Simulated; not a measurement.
# MgRh2O4 (Fd-3m): V_Rh, q = +1

One charge state (+1) of a vacancy in MgRh2O4 (Fd-3m), run in a cell of 56 host atoms with 1 Rh taken out.

Program: an electronic-structure code. Level of theory: plane-wave PAW DFT, PBEsol; relaxation and single points of a defect supercell at fixed charge in a uniform background. Results are calculated unless marked as measured.

### 1. Set-up

The cell holds 55 atoms: 8 Mg, 15 Rh and 32 O. Its edges and angles: a = 8.527 Å, b = 8.527 Å, c = 8.527 Å, α = 90.0°, β = 90.0°, γ = 90.0°. It derives from MgRh2O4 (space group Fd-3m). Nearest the centre at fractional (0.375, 0.125, 0.375): O41 at 2.04 Å, O44 at 2.04 Å, O54 at 2.04 Å, O36 at 2.04 Å, O28 at 2.04 Å, O32 at 2.04 Å, Rh10 at 3.01 Å, Rh16 at 3.01 Å. The cell carries charge +1.

The host's dielectric constants go in as inputs: 7.23 for the electrons alone, 10.77 with the ions, computed on the host (DFPT, PBEsol).

The cell's shortest repeat is 8.5 Å.

The run is spin-polarised, with the moment locked to 2 μB.

### 2. Relaxation, PBEsol

Each atom starts 0.05 Å or so off its site in a random direction: a symmetric start keeps its symmetry, and would miss off-centre moves and Jahn–Teller distortions. Forces are taken at the zone centre alone. The cell holds 1 electron fewer than the neutral one, with a uniform background that keeps it neutral on the whole. The moment is locked at 2 μB to get this spin state; other moments, where tried, are runs of their own.

Contents of qp1_M2.relax/input.yaml:

```yaml
crystal:
  lattice:
    - [8.52662362, 0.0, 0.0]
    - [0.0, 8.52662362, 0.0]
    - [0.0, 0.0, 8.52662362]
  atoms:
    - { symbol: Mg, position: [0.25, 0.25, 0.75] }
    - { symbol: Mg, position: [0.25, 0.75, 0.25] }
    - { symbol: Mg, position: [0.75, 0.25, 0.25] }
    - { symbol: Mg, position: [0.75, 0.75, 0.75] }
    - { symbol: Mg, position: [0.0, 0.0, 0.5] }
    - { symbol: Mg, position: [0.0, 0.5, 0.0] }
    - { symbol: Mg, position: [0.5, 0.0, 0.0] }
    - { symbol: Mg, position: [0.5, 0.5, 0.5] }
    - { symbol: Rh, position: [0.375, 0.375, 0.125] }
    - { symbol: Rh, position: [0.375, 0.875, 0.625] }
    - { symbol: Rh, position: [0.875, 0.375, 0.625] }
    - { symbol: Rh, position: [0.875, 0.875, 0.125] }
    - { symbol: Rh, position: [0.375, 0.625, 0.875] }
    - { symbol: Rh, position: [0.875, 0.125, 0.875] }
    - { symbol: Rh, position: [0.875, 0.625, 0.375] }
    - { symbol: Rh, position: [0.125, 0.375, 0.375] }
    - { symbol: Rh, position: [0.125, 0.875, 0.875] }
    - { symbol: Rh, position: [0.625, 0.375, 0.875] }
    - { symbol: Rh, position: [0.625, 0.875, 0.375] }
    - { symbol: Rh, position: [0.125, 0.125, 0.125] }
    - { symbol: Rh, position: [0.125, 0.625, 0.625] }
    - { symbol: Rh, position: [0.625, 0.125, 0.625] }
    - { symbol: Rh, position: [0.625, 0.625, 0.125] }
    - { symbol: O, position: [0.11403531, 0.38596469, 0.61403531] }
    - { symbol: O, position: [0.11403531, 0.88596469, 0.11403531] }
    - { symbol: O, position: [0.61403531, 0.38596469, 0.11403531] }
    - { symbol: O, position: [0.61403531, 0.88596469, 0.61403531] }
    - { symbol: O, position: [0.13596469, 0.13596469, 0.36403531] }
    - { symbol: O, position: [0.13596469, 0.63596469, 0.86403531] }
    - { symbol: O, position: [0.63596469, 0.13596469, 0.86403531] }
    - { symbol: O, position: [0.63596469, 0.63596469, 0.36403531] }
    - { symbol: O, position: [0.36403531, 0.36403531, 0.36403531] }
    - { symbol: O, position: [0.36403531, 0.86403531, 0.86403531] }
    - { symbol: O, position: [0.86403531, 0.36403531, 0.86403531] }
    - { symbol: O, position: [0.86403531, 0.86403531, 0.36403531] }
    - { symbol: O, position: [0.36403531, 0.13596469, 0.13596469] }
    - { symbol: O, position: [0.36403531, 0.63596469, 0.63596469] }
    - { symbol: O, position: [0.86403531, 0.13596469, 0.63596469] }
    - { symbol: O, position: [0.86403531, 0.63596469, 0.13596469] }
    - { symbol: O, position: [0.38596469, 0.38596469, 0.88596469] }
    - { symbol: O, position: [0.38596469, 0.88596469, 0.38596469] }
    - { symbol: O, position: [0.88596469, 0.38596469, 0.38596469] }
    - { symbol: O, position: [0.88596469, 0.88596469, 0.88596469] }
    - { symbol: O, position: [0.38596469, 0.11403531, 0.61403531] }
    - { symbol: O, position: [0.38596469, 0.61403531, 0.11403531] }
    - { symbol: O, position: [0.88596469, 0.11403531, 0.11403531] }
    - { symbol: O, position: [0.88596469, 0.61403531, 0.61403531] }
    - { symbol: O, position: [0.13596469, 0.36403531, 0.13596469] }
    - { symbol: O, position: [0.13596469, 0.86403531, 0.63596469] }
    - { symbol: O, position: [0.63596469, 0.36403531, 0.63596469] }
    - { symbol: O, position: [0.63596469, 0.86403531, 0.13596469] }
    - { symbol: O, position: [0.11403531, 0.11403531, 0.88596469] }
    - { symbol: O, position: [0.11403531, 0.61403531, 0.38596469] }
    - { symbol: O, position: [0.61403531, 0.11403531, 0.38596469] }
    - { symbol: O, position: [0.61403531, 0.61403531, 0.88596469] }
  host:
    repeats: [1, 1, 1]
    atoms:
      - { symbol: Mg, position: [0.25, 0.25, 0.75] }
      - { symbol: Mg, position: [0.25, 0.75, 0.25] }
      # ... 54 more atoms of the perfect host
total_charge: 1
basis:
  ecutwfc: 420
  xc_grid: 2
hamiltonian:
  xc: pbesol
kpoints:
  mp_grid: { grid: [1, 1, 1] }
magnetization:
  spin_polarized: true
  initial_magnetization: 2
  spin_locking: { lock_magnetization: hard }
scf:
  occupations: { method: fixed }
  max_iter: 60
output:
  forces: true
  charged_corrections:
    epsilon: 7.23
    static_epsilon: 10.77
    defect_position: [0.375, 0.125, 0.375]
relax:
  f_tol: 0.02
  max_steps: 80
  random_displacement: { amplitude: 0.05, seed: 7332 }
checkpoint:
  write: "../qp1_M2.relax.run"
  compress: false
  write_wavefunctions: true
  write_every: 100000
```

The run is started by

```sh
$ dft run input.yaml --threads 4 --pin off --max-ram 6594MiB --backend cpu --events-out ev --progress --plain --runs-dir out
```

Numbers of over 12 decimals in the logs are rounded to 6 here.

What it wrote:

```text
[... repeated set-up lines and file paths are left out, and long positions are rounded to six places ...]
Engine: dft, aarch64-unknown-linux-gnu
Pseudopotentials: kind: paw
Pseudopotential: Mg, paw, valence charge 10, recommended cutoff 420 eV (normal), Mg.paw
Pseudopotential: Rh, paw, valence charge 17, recommended cutoff 420 eV (normal), Rh.paw
Pseudopotential: O, paw, valence charge 6, recommended cutoff 420 eV (normal), O.paw
Functional definition: PBEsol
  exchange = pbesol_x
  correlation = pbesol_c
Crystal: 55 atoms, lattice volume = 619.914 Å³
Basis set: ecut = 420 eV, 12149 PW (Γ), exchange–correlation on 120×120×120 points (8 copies of the dense FFT grid, shifted against one another)
Bands: 319, of which v1, the nominal top of the filled ones, is band 263 counted from 1 (262 counted from 0)
Symmetry: 1 space group operations
k-points: 1
Non-local potential: Mg, projectors of the file, l = 0: 3, l = 1: 2, l = 2: 1
Non-local potential: Rh, projectors of the file, l = 0: 3, l = 1: 2, l = 2: 2, l = 3: 1
Non-local potential: O, projectors of the file, l = 0: 2, l = 1: 2, l = 2: 1
PAW form: soft (Blöchl's): semilocal exchange-correlation on the pseudo side does not see the compensation charge
PAW frozen core: Mg, regenerated for the run's functional, and the local potential with it (the file was generated under x = pbe(κ = 0.804, μ = 0.219515), c = pbe(β = 0.066725))
PAW frozen core: Rh, regenerated for the run's functional, and the local potential with it (the file was generated under x = pbe(κ = 0.804, μ = 0.219515), c = pbe(β = 0.066725))
PAW frozen core: O, regenerated for the run's functional, and the local potential with it (the file was generated under x = pbe(κ = 0.804, μ = 0.219515), c = pbe(β = 0.066725))
PAW one-centre angular grid: Mg, 110 points (default); XC on 64 Gauss nodes
PAW one-centre angular grid: Rh, 590 points (default); XC on 64 Gauss nodes
PAW one-centre angular grid: O, 110 points (default); XC on 64 Gauss nodes
Initial density: superposition of atomic densities (chi_scale 0.1, normalization cell, long waves kept (reshape's long-wave potential 0.29 eV rms))
Starting moments: Σ|m| = 2 μB on 55 of 55 sites
Initial wavefunctions: pseudopotential atomic-orbital guess
Functional: x = pbesol(κ = 0.804, μ = 0.123457), c = pbesol(β = 0.046)
SCF iter   1: F=—  HF=-128328.724662 eV  |F-HF|=—  |Δ(HF+E_count)|=         —  Δρ=6.85e-2 (↑6.62e-2 ↓6.85e-2)  dr2=3.85e1  dr2_m=4.85e-1  M=2.000 μB ∫|m|=2.116 μB  β_m=0.30  ethr=3.10e-3  ⟨swp⟩=5.0  Hψ=2146  notcnv=0  defer=104
preconditioner: auto → Resta (q_TF=auto, 2.655 Å⁻¹)  ε∞=7.7  [insulator: Δε(μ)=0.077 eV  Ē_g=10.625 eV  n_scr=178 (ndim 8)  ℏωp=27.6 eV  f_vac=0.003  ε∞_Penn≈7.7]
spin=Collinear: Resta preconditioning applied to the charge; magnetization (m = ρ↑ − ρ↓) channel mixes plain (no charge-response kernel on spin).
SCF iter   2: F=—  HF=-128324.660359 eV  |F-HF|=—  |Δ(HF+E_count)|=    4.06e0  Δρ=4.72e-2 (↑4.59e-2 ↓4.72e-2)  dr2=1.64e1  dr2_m=2.31e-1  M=2.000 μB ∫|m|=2.132 μB  β_m=0.46  ethr=3.10e-3  ⟨swp⟩=2.0  Hψ=713  notcnv=0  defer=103
SCF iter   3: F=—  HF=-128323.257180 eV  |F-HF|=—  |Δ(HF+E_count)|=    1.40e0  Δρ=3.27e-2 (↑2.75e-2 ↓3.27e-2)  dr2=1.84e1  dr2_m=2.97e-1  M=2.000 μB ∫|m|=2.105 μB  β_m=0.52  ethr=3.10e-3  ⟨swp⟩=2.5  Hψ=817  notcnv=0  defer=106
SCF iter   4: F=—  HF=-128322.372392 eV  |F-HF|=—  |Δ(HF+E_count)|=   8.85e-1  Δρ=1.93e-2 (↑1.18e-2 ↓1.93e-2)  dr2=8.54e0  dr2_m=2.09e-1  M=2.000 μB ∫|m|=2.107 μB  β_m=0.47  ethr=3.10e-3  ⟨swp⟩=2.0  Hψ=676  notcnv=0  defer=101
SCF iter   5: F=—  HF=-128322.087381 eV  |F-HF|=—  |Δ(HF+E_count)|=   2.85e-1  Δρ=1.48e-2 (↑6.54e-3 ↓1.48e-2)  dr2=4.51e0  dr2_m=1.56e-1  M=2.000 μB ∫|m|=2.150 μB  β_m=0.39  ethr=1.62e-3  ⟨swp⟩=2.0  Hψ=758  notcnv=0  defer=108
SCF iter   6: F=—  HF=-128321.870533 eV  |F-HF|=—  |Δ(HF+E_count)|=   2.17e-1  Δρ=9.50e-3 (↑3.29e-3 ↓9.50e-3)  dr2=1.15e0  dr2_m=1.10e-1  M=2.000 μB ∫|m|=2.107 μB  β_m=0.44  ethr=8.58e-4  ⟨swp⟩=2.0  Hψ=547  notcnv=0  defer=106
SCF iter   7: F=—  HF=-128321.875595 eV  |F-HF|=—  |Δ(HF+E_count)|=   5.06e-3  Δρ=6.62e-3 (↑2.81e-3 ↓6.62e-3)  dr2=5.85e-1  dr2_m=4.52e-2  M=2.000 μB ∫|m|=2.143 μB  β_m=0.46  ethr=2.19e-4  ⟨swp⟩=2.0  Hψ=627  notcnv=0  defer=108
SCF iter   8: F=—  HF=-128321.885902 eV  |F-HF|=—  |Δ(HF+E_count)|=   1.03e-2  Δρ=5.08e-3 (↑2.46e-3 ↓5.08e-3)  dr2=4.00e-1  dr2_m=2.37e-2  M=2.000 μB ∫|m|=2.132 μB  β_m=0.44  ethr=1.11e-4  ⟨swp⟩=2.0  Hψ=546  notcnv=0  defer=108
SCF iter   9: F=—  HF=-128321.889203 eV  |F-HF|=—  |Δ(HF+E_count)|=   3.30e-3  Δρ=3.27e-3 (↑1.36e-3 ↓3.27e-3)  dr2=1.41e-1  dr2_m=1.22e-2  M=2.000 μB ∫|m|=2.144 μB  β_m=0.45  ethr=7.61e-5  ⟨swp⟩=2.0  Hψ=546  notcnv=0  defer=108
SCF iter  10: F=—  HF=-128321.902762 eV  |F-HF|=—  |Δ(HF+E_count)|=   1.36e-2  Δρ=2.79e-3 (↑1.19e-3 ↓2.79e-3)  dr2=1.08e-1  dr2_m=8.16e-3  M=2.000 μB ∫|m|=2.149 μB  β_m=0.39  ethr=2.69e-5  ⟨swp⟩=2.0  Hψ=770  notcnv=0  defer=108
SCF iter  11: F=—  HF=-128321.904172 eV  |F-HF|=—  |Δ(HF+E_count)|=   1.41e-3  Δρ=1.12e-3 (↑5.85e-4 ↓1.12e-3)  dr2=1.45e-2  dr2_m=1.58e-3  M=2.000 μB ∫|m|=2.149 μB  β_m=0.40  ethr=2.06e-5  ⟨swp⟩=2.0  Hψ=546  notcnv=0  defer=108
SCF iter  12: F=—  HF=-128321.906947 eV  |F-HF|=—  |Δ(HF+E_count)|=   2.77e-3  Δρ=8.25e-4 (↑3.62e-4 ↓8.25e-4)  dr2=6.04e-3  dr2_m=9.86e-4  M=2.000 μB ∫|m|=2.153 μB  β_m=0.44  ethr=2.76e-6  ⟨swp⟩=2.0  Hψ=772  notcnv=0  defer=108
SCF iter  13: F=—  HF=-128321.908271 eV  |F-HF|=—  |Δ(HF+E_count)|=   1.32e-3  Δρ=1.20e-3 (↑2.39e-4 ↓1.20e-3)  dr2=1.13e-2  dr2_m=1.75e-3  M=2.000 μB ∫|m|=2.150 μB  β_m=0.36  ethr=1.15e-6  ⟨swp⟩=2.0  Hψ=854  notcnv=0  defer=107
SCF iter  14: F=—  HF=-128321.908419 eV  |F-HF|=—  |Δ(HF+E_count)|=   1.49e-4  Δρ=4.18e-4 (↑1.61e-4 ↓4.18e-4)  dr2=1.87e-3  dr2_m=2.48e-4  M=2.000 μB ∫|m|=2.155 μB  β_m=0.38  ethr=1.15e-6  ⟨swp⟩=1.0  Hψ=542  notcnv=0  defer=107
SCF iter  15: F=—  HF=-128321.908644 eV  |F-HF|=—  |Δ(HF+E_count)|=   2.25e-4  Δρ=4.62e-4 (↑1.33e-4 ↓4.62e-4)  dr2=1.78e-3  dr2_m=3.20e-4  M=2.000 μB ∫|m|=2.155 μB  β_m=0.39  ethr=3.55e-7  ⟨swp⟩=1.5  Hψ=543  notcnv=0  defer=107
SCF iter  16: F=—  HF=-128321.908746 eV  |F-HF|=—  |Δ(HF+E_count)|=   1.02e-4  Δρ=1.35e-4 (↑6.36e-5 ↓1.35e-4)  dr2=1.88e-4  dr2_m=3.28e-5  M=2.000 μB ∫|m|=2.158 μB  β_m=0.42  ethr=3.38e-7  ⟨swp⟩=1.0  Hψ=542  notcnv=0  defer=107
SCF iter  17: F=—  HF=-128321.908778 eV  |F-HF|=—  |Δ(HF+E_count)|=   3.14e-5  Δρ=2.03e-4 (↑6.97e-5 ↓2.03e-4)  dr2=3.74e-4  dr2_m=6.84e-5  M=2.000 μB ∫|m|=2.157 μB  β_m=0.42  ethr=3.58e-8  ⟨swp⟩=2.0  Hψ=764  notcnv=0  defer=107
[...]
SCF iter   3: F=—  HF=-128324.796529 eV  |F-HF|=—  |Δ(HF+E_count)|=   1.94e-5  Δρ=1.59e-4 (↑9.30e-5 ↓1.59e-4)  dr2=1.26e-4  dr2_m=2.91e-5  M=2.000 μB ∫|m|=2.160 μB  β_m=0.49  ethr=3.03e-8  ⟨swp⟩=2.0  Hψ=860  notcnv=0  defer=96
SCF iter   4: F=—  HF=-128324.796507 eV  |F-HF|=—  |Δ(HF+E_count)|=   2.20e-5  Δρ=5.54e-5 (↑3.15e-5 ↓5.54e-5)  dr2=4.42e-5  dr2_m=2.52e-6  M=2.000 μB ∫|m|=2.160 μB  β_m=0.42  ethr=2.39e-8  ⟨swp⟩=2.0  Hψ=886  notcnv=0  defer=96
SCF iter   5: F=—  HF=-128324.795894 eV  |F-HF|=—  |Δ(HF+E_count)|=   6.14e-4  Δρ=1.43e-5 (↑1.21e-5 ↓1.43e-5)  dr2=2.34e-6  dr2_m=1.98e-7  M=2.000 μB ∫|m|=2.160 μB  β_m=0.53  ethr=8.41e-9  ⟨swp⟩=2.5  Hψ=801  notcnv=0  defer=96
SCF iter   6: F=—  HF=-128324.795894 eV  |F-HF|=—  |Δ(HF+E_count)|=   4.32e-8  Δρ=7.99e-6 (↑6.76e-6 ↓7.99e-6)  dr2=1.24e-6  dr2_m=4.39e-8  M=2.000 μB ∫|m|=2.160 μB  β_m=0.53  ethr=4.45e-10  ⟨swp⟩=2.0  Hψ=815  notcnv=0  defer=96
SCF iter   7: F=—  HF=-128324.795894 eV  |F-HF|=—  |Δ(HF+E_count)|=   4.90e-8  Δρ=3.86e-6 (↑3.00e-6 ↓3.86e-6)  dr2=2.37e-7  dr2_m=1.46e-8  M=2.000 μB ∫|m|=2.160 μB  β_m=0.55  ethr=2.36e-10  ⟨swp⟩=2.0  Hψ=792  notcnv=0  defer=96
iter 8 did not close the SCF: its close was put off for a magnetic moment that had not settled (scf_convergence_deferred on its scf_iter line)
SCF iter   8: F=-128324.795894 eV  HF=-128324.795894 eV  |F-HF|=3.64e-8  |Δ(HF+E_count)|=  3.06e-10  Δρ=2.09e-6 (↑1.66e-6 ↓2.09e-6)  dr2=8.09e-8  dr2_m=3.44e-9  M=2.000 μB ∫|m|=2.160 μB  β_m=0.63  ethr=1.90e-11  ⟨swp⟩=3.0  Hψ=1556  notcnv=0
iter 9 did not close the SCF: its close was put off for a magnetic moment that had not settled (scf_convergence_deferred on its scf_iter line)
SCF iter   9: F=-128324.795894 eV  HF=-128324.795894 eV  |F-HF|=7.51e-8  |Δ(HF+E_count)|=   1.19e-8  Δρ=1.96e-6 (↑1.43e-6 ↓1.96e-6)  dr2=9.06e-8  dr2_m=1.96e-9  M=2.000 μB ∫|m|=2.160 μB  β_m=0.50  ethr=1.54e-11  ⟨swp⟩=2.0  Hψ=1469  notcnv=0
iter 10 did not close the SCF: its close was put off for a magnetic moment that had not settled (scf_convergence_deferred on its scf_iter line)
SCF iter  10: F=-128324.795894 eV  HF=-128324.795894 eV  |F-HF|=5.62e-9  |Δ(HF+E_count)|=   5.94e-9  Δρ=9.35e-7 (↑5.63e-7 ↓9.35e-7)  dr2=1.30e-8  dr2_m=8.29e-10  M=2.000 μB ∫|m|=2.160 μB  β_m=0.48  ethr=1.54e-11  ⟨swp⟩=2.0  Hψ=1455  notcnv=0
SCF iter  11: F=-128324.795894 eV  HF=-128324.795894 eV  |F-HF|=1.47e-9  |Δ(HF+E_count)|=   1.21e-9  Δρ=4.15e-7 (↑3.35e-7 ↓4.15e-7)  dr2=3.42e-9  dr2_m=1.63e-10  M=2.000 μB ∫|m|=2.160 μB  ethr=2.47e-12  ⟨swp⟩=1.0  Hψ=1446  notcnv=0
SCF 12 converged in 11 iterations: F = -128324.795894 eV  dr2 = 3.42e-9
relax step  12: F+E_penalty+E_count = -128324.79589357 eV  Δ(F+E_penalty+E_count) = -2.482e-5 eV  max|allowed force component| = 4.381e-3 eV/Å  Δτ_max = 0.0017 Å  (11 SCF iters, accepted)
NSCF: frozen V_eff on 1 k-points
the band table was solved once a step of the walk had ended and its energy, with any forces and stress, was formed, with the checks that follow a solve (2472 applications of the Hamiltonian). They found nothing against the state; [...]
SCF converged after 11 iterations
Stability checked in part: among states of this total moment the steps that led to this state did not find it unstable. No probe was made; neither looks for a lower state of another moment (fixed_total_moment; see scf.lower_state_search)
Magnetization: 2.0000 μB (264.0000 up, 262.0000 down)
Absolute magnetization: 2.1058 μB (∫|ρ↑−ρ↓|, with the PAW one-centre terms)
Spin contamination: 0.0020 ħ² per cell (⟨S²⟩ above its minimum at these occupations)
Per-site moments (μB) at R_I (Å): [(0.000100401, 0.810407), (0.000459366, 0.815702), (0.000459082, 0.815741), [... 52 left out ...]
Free energy (F): -128324.795894 eV
Harris-Foulkes:  -128324.795894 eV  (|F-HF|=1.47e-9)
Internal energy: -128324.795894 eV  (E = F + TS)
E sigma→0 (E₀):  -128324.795894 eV
Fermi energy:    11.419436 (↑ 11.419436, ↓ 11.363752) eV
--- Per-component energies (eV) ---
  E_band       = -6001.163897
  E_kinetic    = 14768.421571
  E_local      = -59577.394338  (includes V_loc(G=0)·N_el)
  E_nonlocal   = 7671.954155
  E_hartree    = 21986.358329
  E_xc         = -5838.902045
  E_vxc        = -7418.449482  (∫ρ·V_xc dr)
  E_paw        = -59976.896259  (= ΣΔE_a)
  E_vpaw       = -5418.507834  (= ΣTr[D̂ρ^β])
  E_aug_tail   = 0.095370  (compensation charges beyond the density's cutoff)
  E_ewald      = -47364.175782
  E_core_change = 5.743107  (= ΣΔE_core)
  E_smearing   = -0.000000  (= −TS)
  E_closure    = 0.000000  (closes the sum)
  E_deformation_potential = 18.072507  (in the stress; not in F)
  Σ components = -128324.795894   (vs F -128324.795894, Δ=0.00e0)
--- Forces (eV/Å), atoms counted from 1 ---
  atom   1  Mg    -0.00102824     0.00040725     0.00032983
  atom   2  Mg     0.00023571     0.00035843     0.00032615
  [... 7 atoms left out ...]
  atom  10  Rh     0.00146905    -0.00018314    -0.00043797
  [... 5 atoms left out ...]
  atom  16  Rh    -0.00028270     0.00026613     0.00156973
  [... 2 atoms left out ...]
  atom  19  Rh    -0.00165582     0.00114772     0.00438076
  atom  20  Rh    -0.00024301    -0.00039841     0.00058861
  [... 7 atoms left out ...]
  atom  28  O     -0.00063831     0.00078323    -0.00080537
  [... 3 atoms left out ...]
  atom  32  O     -0.00033192    -0.00013262     0.00050804
  [... 3 atoms left out ...]
  atom  36  O     -0.00016530    -0.00081747     0.00022226
  [... 4 atoms left out ...]
  atom  41  O     -0.00059391    -0.00016474    -0.00112359
  [... 2 atoms left out ...]
  atom  44  O      0.00045825    -0.00019579     0.00013999
  [... 9 atoms left out ...]
  atom  54  O     -0.00007895     0.00037098    -0.00085078
  [... 1 atom left out ...]
  max |Σ_I F_I| component: 4.93e-6 eV/Å
--- Charged-cell corrections in eV (Makov–Payne, q = +1.000 e, ε = 10.770) ---
  F (periodic)     = -128324.795894  (uncorrected; the corrections below are reported, never added to it)
  E_corr1          = +0.222451  (monopole, q²α_M/2εL)
  F Makov-Payne    = -128324.573443  (F + E_corr1; no measured alignment; for a localised charge, not one spread in a band: unchecked)
  no potential alignment in this run, which stands beside a crystal: run the host's input off dft write-host-input, and read the two finished runs by dft place-levels (neither reads a slab, a wire or a sheet, whose cell leaves a vacuum)
--- Band table (eV) ---
  k-point 0 ↑: bands = ["-67.6193", "-67.6136", "-67.6033", "-67.5952", [... 311 left out ...] "19.7128", "19.7216", "19.8274", "19.8299"]
  k-point 0 ↓: bands = ["-67.5216", "-67.5158", "-67.5121", "-67.5030", [... 311 left out ...] "19.7336", "19.7409", "19.8437", "19.8480"]
--- Relaxed structure (12 steps of the walk, 12 accepted, 0 SCFs on fresh bases) ---
  F+E_penalty+E_count = -128324.79589357 eV   max|allowed force component| = 4.381e-3 eV/Å
  atoms:
    - { symbol: Mg, position: [0.254223, 0.246087, 0.751445] }
    - { symbol: Mg, position: [0.253481, 0.747900, 0.253009] }
    [... 7 atoms left out ...]
    - { symbol: Rh, position: [0.375562, 0.876693, 0.623455] }
    [... 5 atoms left out ...]
    - { symbol: Rh, position: [0.127812, 0.372463, 0.374666] }
    [... 2 atoms left out ...]
    - { symbol: Rh, position: [0.622560, 0.877690, 0.375578] }
    - { symbol: Rh, position: [0.127917, 0.125015, 0.127399] }
    [... 7 atoms left out ...]
    - { symbol: O, position: [0.111746, 0.145693, 0.353907] }
    [... 3 atoms left out ...]
    - { symbol: O, position: [0.354569, 0.388536, 0.353906] }
    [... 3 atoms left out ...]
    - { symbol: O, position: [0.354561, 0.145669, 0.111241] }
    [... 4 atoms left out ...]
    - { symbol: O, position: [0.396095, 0.861065, 0.396674] }
    [... 2 atoms left out ...]
    - { symbol: O, position: [0.396706, 0.103560, 0.639760] }
    [... 9 atoms left out ...]
    - { symbol: O, position: [0.639181, 0.104163, 0.396697] }
    [... 1 atom left out ...]
```

The job ended after 2.2 min (4 threads of Arm Neoverse V2, shared host; peak memory 1.5 GiB).

Step by step:

```
step  energy less that of the first step (eV)  largest force component (eV/Å)
   1                                   0.0000                          3.4330
   2                                  -2.3552                          1.2867
   3                                  -2.8415                          0.3311
   4                                  -2.8745                          0.1172
   5                                  -2.8854                          0.0307
   6                                  -2.8862                          0.0218
   7                                  -2.8868                          0.0136
   8                                  -2.8869                          0.0150
   9                                  -2.8870                          0.0058
  10                                  -2.8871                          0.0048
  11                                  -2.8871                          0.0054
  12                                  -2.8871                          0.0044
```

The atoms that moved most (Å, from the sites as typed, ahead of the random displacement, the mean shift of all atoms taken out):

```
atom      dx      dy      dz  length
 O44   0.088  -0.088   0.218   0.251
 O54   0.211  -0.083   0.090   0.244
 O41   0.083  -0.211   0.090   0.244
 O36  -0.084   0.084  -0.212   0.243
 O32  -0.084   0.210  -0.088   0.243
 O28  -0.210   0.084  -0.088   0.243
 Mg1   0.033  -0.032   0.011   0.047
 Mg5  -0.014   0.026  -0.035   0.046
```

The largest force component ends at 0.0044 eV/Å, within the tolerance of 0.02 eV/Å. The energy fell by 2.89 eV, counted from the randomly displaced start.

The atoms nearest to the centre after the run:

```
atom  distance (Å)
 O28         2.259
 O32         2.261
 O36         2.263
 O41         2.265
 O54         2.267
 O44         2.272
Rh16         2.982
Rh20         2.983
 Rh9         2.984
Rh19         2.984
Rh10         2.995
Rh22         2.997
```

(Part 1 of 2 ends here.)

[Logs are printed without paths, hosts, clocks, repeated set-up lines and the standing remarks that a program may print on its own settings, such as how far it seeks lower states.]

[Hosts, paths, dates, database ids (printed as entryN), source tags and the programs' standing remarks are cut or masked in the printed files.]

[A defect's name tells the site on which it was built; relaxed atoms can leave that site.]

[For some hosts the program warned that the k-mesh of the response run may be too coarse for force constants and the static dielectric constant; such warnings are not shown here.]
